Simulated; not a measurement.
# The A1g Raman line of tetragonal FeSi₂ as a pressure gauge

The metallic α phase of FeSi₂ can be grown as a thin layer on silicon, and a Raman line that moves with compression would let me read the stress in such a layer without touching it. I want the shift for each GPa, the frequency at a strong compression where a full calculation can check me, and the pressure behind a shift of half a wavenumber.

In the A1g mode the two silicon atoms move against each other along the tetragonal axis while iron, at a centre of inversion, stays at rest. One frequency $\omega$ therefore describes the mode, and I follow it as the cell volume $V$ changes.

## From volume to pressure

I write $L=\ln(V/V_0)$, with $V_0$ the volume at rest, and start from two definitions:

$$\gamma=-\frac{\mathrm d\ln\omega}{\mathrm dL},\qquad B=-\frac{\mathrm dP}{\mathrm dL}.$$

Under hydrostatic stress the axial ratio and the atoms adjust at each volume, so $\omega$ and $P$ are both functions of $L$ alone. Dividing their slopes gives

$$\frac{\mathrm d\omega}{\mathrm dP}=\frac{\mathrm d\omega/\mathrm dL}{\mathrm dP/\mathrm dL}=\frac{-\gamma\omega}{-B}=\frac{\gamma\omega}{B}.$$

For a large compression I integrate the first definition from rest. To first order, I let $\gamma$ drift as $\gamma(L)=\gamma+\gamma'L$:

$$\ln\frac{\omega}{\omega_0}=-\int_0^L(\gamma+\gamma' s)\,\mathrm ds=-\gamma L-\tfrac12\gamma'L^2.$$

If I drop the drift, this is the power law $\omega=\omega_0(V/V_0)^{-\gamma}$.

## The numbers I start from

| quantity | symbol | value | unit | origin |
| --- | --- | --- | --- | --- |
| volume ratio of the withheld run | $V^*/V_0$ | 0.92 | – | imposed in the run |
| its pressure | $P^*$ | 20.41 | GPa | computed [1] |
| shift read from a spectrum | $\Delta\omega$ | −0.5 | cm⁻¹ | chosen condition |

[1] Computed: unnamed code, plane waves and PAW, LDA, no spin polarisation, linear response at the zone centre, on cells relaxed at the same level.

Frequency and pressure near rest (shape and atoms relaxed at each volume) (computed: unnamed code, plane waves and PAW, LDA, no spin polarisation, linear response at the zone centre, on cells relaxed at the same level):

| V/V₀ | ln(V/V₀) | P (GPa) | ω (cm⁻¹) | ln ω |
| --- | --- | --- | --- | --- |
| 0.98 | −0.02020 | 4.296 | 585.57 | 6.37259 |
| 1.00 | 0.00000 | −0.002 | 567.21 | 6.34073 |
| 1.02 | 0.01980 | −3.852 | 549.31 | 6.30866 |

All frequencies and pressures here are computed, in the local density approximation (LDA) without spin polarisation. The frequencies are harmonic, at static volumes. Starting structures of one or more of the runs came from the Crystallography Open Database.

## Slopes at rest

I take differences across the rest volume, because the quadratic term then cancels for equal steps. The steps in $L$ are slightly unequal, which changes either slope by no more than about 0.1 %.

$$\gamma=-\frac{6.30866-6.37259}{0.01980-(-0.02020)}=1.598$$

$$B_0=-\frac{(-3.852)-4.296}{0.01980-(-0.02020)}\ \text{GPa}=203.7\ \text{GPa}$$

$$\frac{\mathrm d\omega}{\mathrm dP}=\frac{1.598\times567.21\ \text{cm}^{-1}}{203.7\ \text{GPa}}=4.45\ \text{cm}^{-1}/\text{GPa}$$

For the drift I need $\gamma$ on each side of rest:

$$\gamma_-=-\frac{6.34073-6.37259}{0-(-0.02020)}=1.577$$

$$\gamma_+=-\frac{6.30866-6.34073}{0.01980-0}=1.620$$

Each value belongs to the middle of its interval, and the two middles lie half the full span apart:

$$\gamma'=\frac{1.620-1.577}{(0.01980-(-0.02020))/2}=2.2$$

The positive sign means that $\gamma$ falls on compression, so the power law should come out too high there.

## Out to 0.92 of the rest volume

With constant $\gamma$,

$$\omega^*_{(1)}=567.21\times0.92^{-1.598}=648.1\ \text{cm}^{-1},$$

a shift of $648.1-567.21=80.9\ \text{cm}^{-1}$.

With the drift, $L=\ln 0.92=-0.08338$ and $L^2=0.006952$. The quadratic term is $2.2\times0.006952/2=0.007648$, so

$$\omega^*_{(2)}=567.21\times\exp(1.598\times0.08338-0.007648)=643.1\ \text{cm}^{-1},$$

a shift of $75.9\ \text{cm}^{-1}$.

The gauge as one would use it in a laboratory is linear in $P$. At the pressure of the compressed cell it gives

$$\omega^*_{(3)}=567.21+4.45\times20.41=658.0\ \text{cm}^{-1},$$

a shift of $90.8\ \text{cm}^{-1}$.

To see what the straight line leaves out, I differentiate $\gamma\omega/B$ once more, with $B'=\mathrm dB/\mathrm dP$ and $\mathrm dL/\mathrm dP=-1/B$:

$$\frac{\mathrm d^2\omega}{\mathrm dP^2}=\frac{\gamma\omega}{B^2}\left(\gamma-B'-\frac{\gamma'}{\gamma}\right).$$

The pressures on the two sides of rest give one-sided bulk moduli of roughly 210 and 190 GPa, hence $B'$ between 4 and 5. The bracket then lies roughly between $-4$ and $-5$. The straight line must overshoot, at first by roughly 1 % of the shift for each GPa.

## The small shift

For a line displaced by $-0.5\ \text{cm}^{-1}$ that curvature is negligible:

$$P=\frac{-0.5\ \text{cm}^{-1}}{4.45\ \text{cm}^{-1}/\text{GPa}}=-0.112\ \text{GPa}.$$

The negative sign means tension.

| step | symbol | value | unit |
| --- | --- | --- | --- |
| mode Grüneisen parameter at rest | $\gamma$ | 1.598 | – |
| bulk modulus at rest | $B_0$ | 203.7 | GPa |
| shift for each GPa | $\mathrm d\omega/\mathrm dP$ | 4.45 | cm⁻¹/GPa |
| γ on the compressed side | $\gamma_-$ | 1.577 | – |
| γ on the expanded side | $\gamma_+$ | 1.620 | – |
| drift of γ with ln V | $\gamma'$ | 2.2 | – |
| frequency at constant γ | $\omega^*_{(1)}$ | 648.1 | cm⁻¹ |
| frequency with the drift of γ | $\omega^*_{(2)}$ | 643.1 | cm⁻¹ |
| frequency from the linear gauge | $\omega^*_{(3)}$ | 658.0 | cm⁻¹ |
| mean pressure that this shift stands for | $P$ | −0.112 | GPa |
| shift from rest, constant γ | $\Delta\omega_{(1)}$ | 80.9 | cm⁻¹ |
| shift from rest, γ with its drift | $\Delta\omega_{(2)}$ | 75.9 | cm⁻¹ |
| shift from rest, linear gauge | $\Delta\omega_{(3)}$ | 90.8 | cm⁻¹ |

## Against the full calculation

| quantity | this estimate | held against | unit | estimate less reference |
| --- | --- | --- | --- | --- |
| frequency at V/V₀ = 0.92, constant γ | 648.1 | 643.3 (a) | cm⁻¹ | +4.8 (+0.7 %) |
| frequency at V/V₀ = 0.92, γ with its drift | 643.1 | 643.3 (a) | cm⁻¹ | −0.20 (−0.0 %) |
| frequency at V/V₀ = 0.92, linear in pressure | 658.0 | 643.3 (a) | cm⁻¹ | +15 (+2.3 %) |
| shift from rest, constant γ | 80.9 | 76.1 (a) | cm⁻¹ | +4.8 (+6.3 %) |

(a) Full calculation of the withheld run, as in [1].

The reference is a linear-response run at the same level, kept out of the slopes. It tests my extrapolation in volume, not the LDA.

The constant-$\gamma$ law looks better in the frequency than it is, since most of the frequency was already there at rest. In the shift it is 6.3 % too high, and the drift removes nearly all of that.

I count the drift result as agreement, but not as proof of an accuracy of 0.2 cm⁻¹. Raising the central frequency alone by 0.1 cm⁻¹ would lower the extrapolated one by between 1 and 2 cm⁻¹. Further runs of the same series also show that the drift is not constant: on the whole it grows under compression, from about 1 at slight expansion to between 2 and 3 near the withheld volume. So close a hit with one constant $\gamma'$ is therefore partly luck.

The overshoot of the linear gauge has two parts. Going from the straight line to the constant-$\gamma$ law removes $658.0-648.1=9.9\ \text{cm}^{-1}$, because the crystal stiffens, which outweighs the upward bend of the power law. The remaining 4.8 cm⁻¹ is the fall of $\gamma$. Read backwards, the linear gauge would turn the full shift of 76.1 cm⁻¹ into $76.1/4.45$, or about 17 GPa, where the run has 20.41 GPa.

## What a real spectrum adds

The LDA commonly makes such crystals too stiff. The inferred pressure scales as $B/(\gamma\omega)$, so an error in $B$ alone carries over in full. Real α-FeSi₂ also usually lacks part of its iron, which changes the forces on silicon by an amount I cannot estimate here. I would therefore take the unstressed line from a measurement on the same material and use only the slope from this page. The calculated frequencies are also adiabatic, and light scattering in a metal can see a somewhat different value.

In a film the stress is not hydrostatic. The fourfold axis allows the A1g line a first-order shift $a(\sigma_{xx}+\sigma_{yy})+b\,\sigma_{zz}$. Setting every normal stress to $-P$ shows that my slope fixes only $-(2a+b)$, whereas a film stressed in its plane, with the tetragonal axis along its normal, needs $a$ alone. The $-0.112$ GPa is thus the equivalent hydrostatic pressure, not the film stress.

Laser heating normally lowers the line as well. At a typical rough rate of 0.01 to 0.02 cm⁻¹ per kelvin, a few tens of kelvins would imitate the whole half wavenumber, so I would repeat the spectrum at lower laser power before calling it tension.

## Rule of thumb

For hydrostatic stress near rest, one wavenumber of A1g shift stands for about 0.2 GPa. The straight line serves up to a few GPa, at a cost of about 1 % of the shift per GPa; beyond that, I would work through the volume and include the drift of $\gamma$.

Wall times in the study that this comes from, which may hold more runs than are used here (LDA, FeSi2, 3 atoms, k-mesh 16×16×8, cutoff 420 eV), all on 4 threads of AMD EPYC 7B13 (Zen 3), shared host:

| run | runs | wall time |
| --- | --- | --- |
| cell relaxation | 11 | 5.6 to 7.9 s each |
| DFPT phonons | 10 | 19 to 25 s each |
